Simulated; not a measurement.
# V_F (site 1) in YF3 (Pnma), charge +1, part 2 of 2

Wanted: the geometry of V_F (site 1) at charge +1 in YF3 (Pnma), and the states that it brings. We take a cell of 64 host atoms with 1 F taken out.

Plane-wave PAW DFT, LDA; relaxation and single points of a defect supercell at fixed charge in a uniform background.

So far: The starting structure; Relaxation, LDA.

## (3) Single point on the relaxed structure

Level of this step: plane-wave PAW DFT, LDA; single point of a charged defect supercell on the structure relaxed with LDA.

This run also reports how far each state near the gap is spread.

The input, qp1.point/input.yaml:

```yaml
crystal:
  checkpoint: "../qp1.relax.run"
  host: checkpoint
total_charge: 1
basis:
  ecutwfc: 420
  xc_grid: 2
hamiltonian:
  xc: lda
kpoints:
  mp_grid: { grid: [1, 1, 1], shift: [0.25, 0.25, 0.25] }
scf:
  occupations: { method: fixed }
  max_iter: 80
output:
  forces: true
  eigenvalues: true
  charged_corrections:
    epsilon: [2.84, 2.78, 2.71]
    static_epsilon: [9.26, 9.05, 12.51]
    defect_position: [0.364083, 0.385917, 0.542989]
  eigenstates: { localisation: true }
  populations: true
  band_densities: [{ bands: [v1, v1] }, { bands: [c1, c1] }]
  write_density: true
  write_potential: true
  volumetric_format: npy
  elf: true
checkpoint:
  write: "../qp1.point.run"
  compress: false
  write_wavefunctions: false
  write_every: 100000
```

On the command line:

```
dft run input.yaml --threads 4 --pin off --max-ram 6594MiB --backend cpu --events-out ev --progress --plain --runs-dir out
```

Numbers of over 12 decimals in the logs are rounded to 6 here.

Output:

```text
[...]
crystal.checkpoint: the structure is that of <dir>, a `relax` run, at its step 4: its result, under lda at a charge of 1 e; 63 atoms read, 0 with a starting moment; no density is read with it (checkpoint.read); crystal.structure_sha256 for this input is
[...]
Crystal: 63 atoms, lattice volume = 725.146 Å³
Basis set: ecut = 420 eV, 14155 PW (Γ), exchange–correlation on 128×128×120 points (8 copies of the dense FFT grid, shifted against one another)
Bands: 315, of which v1, the nominal top of the filled ones, is band 252 counted from 1 (251 counted from 0)
Symmetry: 1 space group operations
[...]
k-points: 1
[...]
SCF iter   1: F=—  HF=-97380.973121 eV  |F-HF|=—  |Δ(HF+E_count)|=         —  Δρ=1.79e-2  dr2=1.71e0  ethr=1.77e-3  ⟨swp⟩=5.0  Hψ=941  notcnv=0  defer=61
[...]
SCF iter   9: F=-97380.488518 eV  HF=-97380.488518 eV  |F-HF|=4.19e-9  |Δ(HF+E_count)|=   6.07e-8  Δρ=1.85e-6  dr2=2.71e-8  ethr=1.98e-11  ⟨swp⟩=12.0  Hψ=2322  notcnv=0
SCF 1 converged in 9 iterations: F = -97380.488518 eV  dr2 = 2.71e-8
[...]
SCF converged after 9 iterations
Free energy (F): -97380.488518 eV
[...]
Internal energy: -97380.488518 eV  (E = F + TS)
E sigma→0 (E₀):  -97380.488518 eV
Fermi energy:    5.715966 eV
[...]
--- Forces (eV/Å), atoms counted from 1 ---
  atom   1  Y      0.00281634     0.00058900    -0.00034770
  atom   2  Y     -0.00201857    -0.00066020     0.00114393
  [... 2 atoms left out ...]
  atom   5  Y     -0.00250629    -0.00119434     0.00160995
  [... 5 atoms left out ...]
  atom  11  F     -0.00131792     0.00159936    -0.00005628
  [... 3 atoms left out ...]
  atom  15  F      0.00032986    -0.00096037     0.00146635
  [... 12 atoms left out ...]
  atom  28  F      0.00143127    -0.00010820    -0.00064913
  [... 2 atoms left out ...]
  atom  31  F     -0.00086347     0.00021787    -0.00052638
  [... 5 atoms left out ...]
  atom  37  Y      0.00051815     0.00121840    -0.00474015
  [... 3 atoms left out ...]
  atom  41  F     -0.00086055    -0.00311113     0.00009975
  [... 5 atoms left out ...]
  atom  47  F     -0.00087272     0.00060833     0.00266900
  [... 9 atoms left out ...]
  atom  57  F     -0.00098324     0.00115476    -0.00114491
  [... 6 atoms left out ...]
  max |Σ_I F_I| component: 1.58e-5 eV/Å
[...]
F Makov-Payne    = n/a  (the rows are of the electrons' constant alone; dft place-levels tells what screens the charge)
[...]
--- Band table (eV) ---
[...]
--- Löwdin populations: 63 sites ---
  site symbol       q [e]
     0      Y      9.6416
     1      Y      9.6646
  [... 2 atoms left out ...]
     4      Y      9.6728
  [... 5 atoms left out ...]
    10      F      7.4082
  [... 3 atoms left out ...]
    14      F      7.4141
  [... 12 atoms left out ...]
    27      F      7.4081
  [... 2 atoms left out ...]
    30      F      7.4138
  [... 5 atoms left out ...]
    36      Y      9.6511
  [... 3 atoms left out ...]
    40      F      7.4058
  [... 5 atoms left out ...]
    46      F      7.4039
  [... 9 atoms left out ...]
    56      F      7.4060
  [... 6 atoms left out ...]
  spilling = 0.002718 (of n_electrons = 504.000000)
--- Band densities, each state counted as filled ---
  window                                       electrons  max residual (eV)  cut levels
  bands: [v1, v1]                               2.000000             2.4e-9           0
  bands: [c1, c1]                               2.000000             1.2e-4           0
```

Wall time 19 s (4 threads of Arm Neoverse V2, shared host); peak memory 1.3 GiB; 72 s of CPU time.

The column dr2 measures how far the density is from self-consistency, as an energy; F and HF (Harris–Foulkes) agree once it is small.

States next to the filling edge at the first k-point, on the run's own zero (eigenstates.tsv). The participation number counts the atoms that a state is spread over, of 63; bands count from 0.

```tsv
spin	band	energy (eV)	occupation	participation	largest share on	share
both	246	5.620	2.00	27.7	F14	0.10
both	247	5.636	2.00	28.2	F32	0.08
both	248	5.654	2.00	25.4	F16	0.08
both	249	5.670	2.00	31.0	F52	0.06
both	250	5.688	2.00	29.1	F52	0.07
both	251	5.716	2.00	18.9	F51	0.10
both	252	12.254	0.00	10.3	Y37	0.20
both	253	13.559	0.00	5.6	Y5	0.39
both	254	13.824	0.00	11.5	Y37	0.25
both	255	13.964	0.00	22.8	Y3	0.14
both	256	14.035	0.00	22.5	Y4	0.14
```

Under LDA at one point at (¼, ¼, ¼), the highest filled state is spread over 19 of 63 atoms, and the lowest empty one, 6.54 eV above it, is spread over 10 of 63 atoms.

Löwdin populations of the atoms near the centre, and their excess over far atoms of the same element, which can also hold differences between inequivalent host sites (the log counts sites from 0):

```tsv
atom	distance from the centre (Å)	electrons	excess
F31	2.30	7.414	0.011
F15	2.30	7.414	0.011
Y37	2.41	9.651	-0.019
Y1	2.44	9.642	-0.028
Y5	2.62	9.673	0.003
F28	2.63	7.408	0.005
F11	2.63	7.408	0.005
F41	2.63	7.406	0.003
```

Smooth density of the highest filled band in the ab plane at fractional z = 0.541, through the centre, with atoms of Y and F within 0.45 Å of it.

Values in Å⁻³, 13 rows by 16 columns, each cell a mean:
```
0.00 0.00 0.00 0.00 0.00 0.00 0.00 0.00 0.00 0.00 0.00 0.00 0.00 0.04 0.14 0.01
0.00 0.00 0.00 0.00 0.00 0.00 0.00 0.00 0.00 0.00 0.00 0.00 0.03 0.29 0.19 0.02
0.00 0.00 0.00 0.00 0.00 0.00 0.00 0.00 0.00 0.00 0.00 0.00 0.01 0.04 0.01 0.00
0.00 0.00 0.00 0.00 0.00 0.00 0.01 0.00 0.00 0.00 0.00 0.00 0.00 0.00 0.00 0.00
0.00 0.00 0.00 0.00 0.00 0.00 0.00 0.00 0.00 0.00 0.00 0.00 0.00 0.00 0.00 0.00
0.00 0.00 0.00 0.00 0.00 0.00 0.00 0.00 0.00 0.00 0.00 0.00 0.00 0.00 0.00 0.00
0.00 0.00 0.00 0.00 0.00 0.00 0.00 0.00 0.00 0.00 0.00 0.00 0.00 0.00 0.00 0.00
0.03 0.03 0.00 0.00 0.00 0.00 0.00 0.00 0.00 0.00 0.00 0.00 0.00 0.00 0.00 0.00
0.02 0.02 0.00 0.00 0.00 0.00 0.00 0.00 0.00 0.00 0.00 0.00 0.00 0.00 0.00 0.00
0.00 0.00 0.00 0.00 0.00 0.00 0.00 0.00 0.00 0.00 0.00 0.00 0.00 0.00 0.00 0.00
0.00 0.00 0.00 0.00 0.00 0.00 0.00 0.00 0.00 0.00 0.00 0.00 0.00 0.01 0.01 0.00
0.00 0.00 0.00 0.00 0.00 0.00 0.00 0.00 0.00 0.00 0.00 0.00 0.00 0.00 0.00 0.00
0.00 0.00 0.00 0.00 0.00 0.00 0.00 0.00 0.00 0.00 0.00 0.00 0.00 0.00 0.00 0.00
```
Columns run along a (9.2 Å), rows up along b (9.2 Å). Atoms in or near the plane, at fractional coordinates: Y at (0.31, 0.94), Y at (0.81, 0.44), F at (0.36, 0.70), F at (0.86, 0.20), F at (0.86, 0.89), F at (0.05, 0.39), F at (0.55, 0.89).

Smooth density of the lowest empty band in the ab plane at fractional z = 0.541, through the centre, with atoms of Y and F within 0.45 Å of it.

Ten steps, logarithmic in the rise over the least value, from '_' (0.00 Å⁻³) to '@' (0.13 Å⁻³), each cell a mean:
```
________________..__________________________________
________________..__________..______________________
________________....________..______________________
________________....________________________________
______________....::..______________________________
______________..--==..______________________________
__________..____--++::______________________________
________::--::....====..____________________________
______--++++--..__::::______________________________
__..--++**==--======--::....________________________
__::==++==++##%%##**++==--::..______________________
__..------%%@@@@@@%%##**++--..______________________
..__....==%%@@@@@@@@%%##**==::______....__..____....
==--::..==##@@@@@@@@@@%%##++--______..::..__......::
======..==**%%%%@@@@@@%%##**==________..______....::
__::--__--++##%%%%@@@@%%%%**==______________________
________::==**####%%%%%%##**==______________________
________..--==++**######**++--______________________
__________..::--==++++++==--::____________....______
______________................______________..______
____________________________________________________
____________________________________________________
______________....__________________________________
______________..::..________________________________
```
Columns run along a (9.2 Å), rows up along b (9.2 Å). Atoms in or near the plane, at fractional coordinates: Y at (0.31, 0.94), Y at (0.81, 0.44), F at (0.36, 0.70), F at (0.86, 0.20), F at (0.86, 0.89), F at (0.05, 0.39), F at (0.55, 0.89).

ELF in the ab plane at fractional z = 0.541, through the centre, with atoms of Y and F within 0.45 Å of it. It is the smooth field of the valence electrons, not physical close to the nuclei.

Ten even steps from '0' (0.00) to '9' (0.86), each cell a mean:
```
00000498798137852232268851
00000498698269896101698983
00111179996278688302886795
01454114541169997301798983
02576201333115764100367751
01354115898510110000011100
00011027878830011100000011
10001116978830146520000244
20135523798620378741000366
20268961255200368740000366
10269983000000135421342122
12136872000000001027998300
78621220000000000049879713
98972000000000000049869826
86884000000000001027999517
89983000000000234312564115
57641000000001367520134311
01100000000000145411589851
00111000001210011101787883
01465200002442000111697883
03787400003663003663279872
03787400002563017998214420
01354114421221027999400000
00000179994001114897212200
```
Columns run along a (9.2 Å), rows up along b (9.2 Å). Atoms in or near the plane, at fractional coordinates: Y at (0.31, 0.94), Y at (0.81, 0.44), F at (0.36, 0.70), F at (0.86, 0.20), F at (0.86, 0.89), F at (0.05, 0.39), F at (0.55, 0.89).

From the caveats of place-levels on the LDA run of this state at one point at (¼, ¼, ¼), each cut to its opening words:

- charge +1: how wide its charge is, is not read beside other atoms or cores, and a band state would take no correction
- charge +1: its displacements don't fall off away from the defect: farther atoms stand 0.04 Å off the host's places

## (4) Outcome

```json
{
 "charge": "+1",
 "total moment": "none, the run has no spin polarisation",
 "energy gained in the first finished relaxation of this state as set up": "2.55 eV, from the randomly displaced start",
 "largest displacement from the ideal sites": "0.26 Å",
 "atoms nearest to the centre": "F 2.30, F 2.30, Y 2.41, Y 2.44, Y 2.62, F 2.63, F 2.63, F 2.63, F 2.63, F 2.67, F 2.67 Å",
 "correction by place-levels, image charge and alignment (LDA)": "0.07 eV",
 "highest filled state at the first k-point": "spread over 19 of 63 atoms",
 "lowest empty state at the first k-point": "6.54 eV above it, spread over 10 of 63 atoms"
}
```

In words: At charge +1 the cell relaxes by 2.55 eV from its start (a figure that depends in part on that start) in its first finished relaxation; after the last one (LDA) atoms stand up to 0.26 Å from the ideal sites; at the first k-point the highest filled state is spread over 19 of 63 atoms and the lowest empty one lies 6.54 eV above it. place-levels (LDA) holds charge +1 at 0 μB, and puts (+1/0) at 5.92 eV above the valence top, with a gap of 8.08 eV. The energy fell by 2.549 eV from the randomly displaced start; against the sites as typed, F31 ends farthest off, by 0.26 Å, once the mean shift is taken out. What this leaves open: one k-point off the zone centre stands for the whole zone; the images are only 8.5 Å apart; LDA makes the gap too small and tends to spread out bound carriers.

[Logs are printed without paths, hosts, clocks, repeated set-up lines and the standing remarks that a program may print on its own settings, such as how far it seeks lower states.]

[Hosts, paths, dates, database ids (printed as entryN), source tags and the programs' standing remarks are cut or masked in the printed files.]

[A defect's name tells the site on which it was built; relaxed atoms can leave that site.]

[For some hosts the program warned that the k-mesh of the response run may be too coarse for force constants and the static dielectric constant; such warnings are not shown here.]
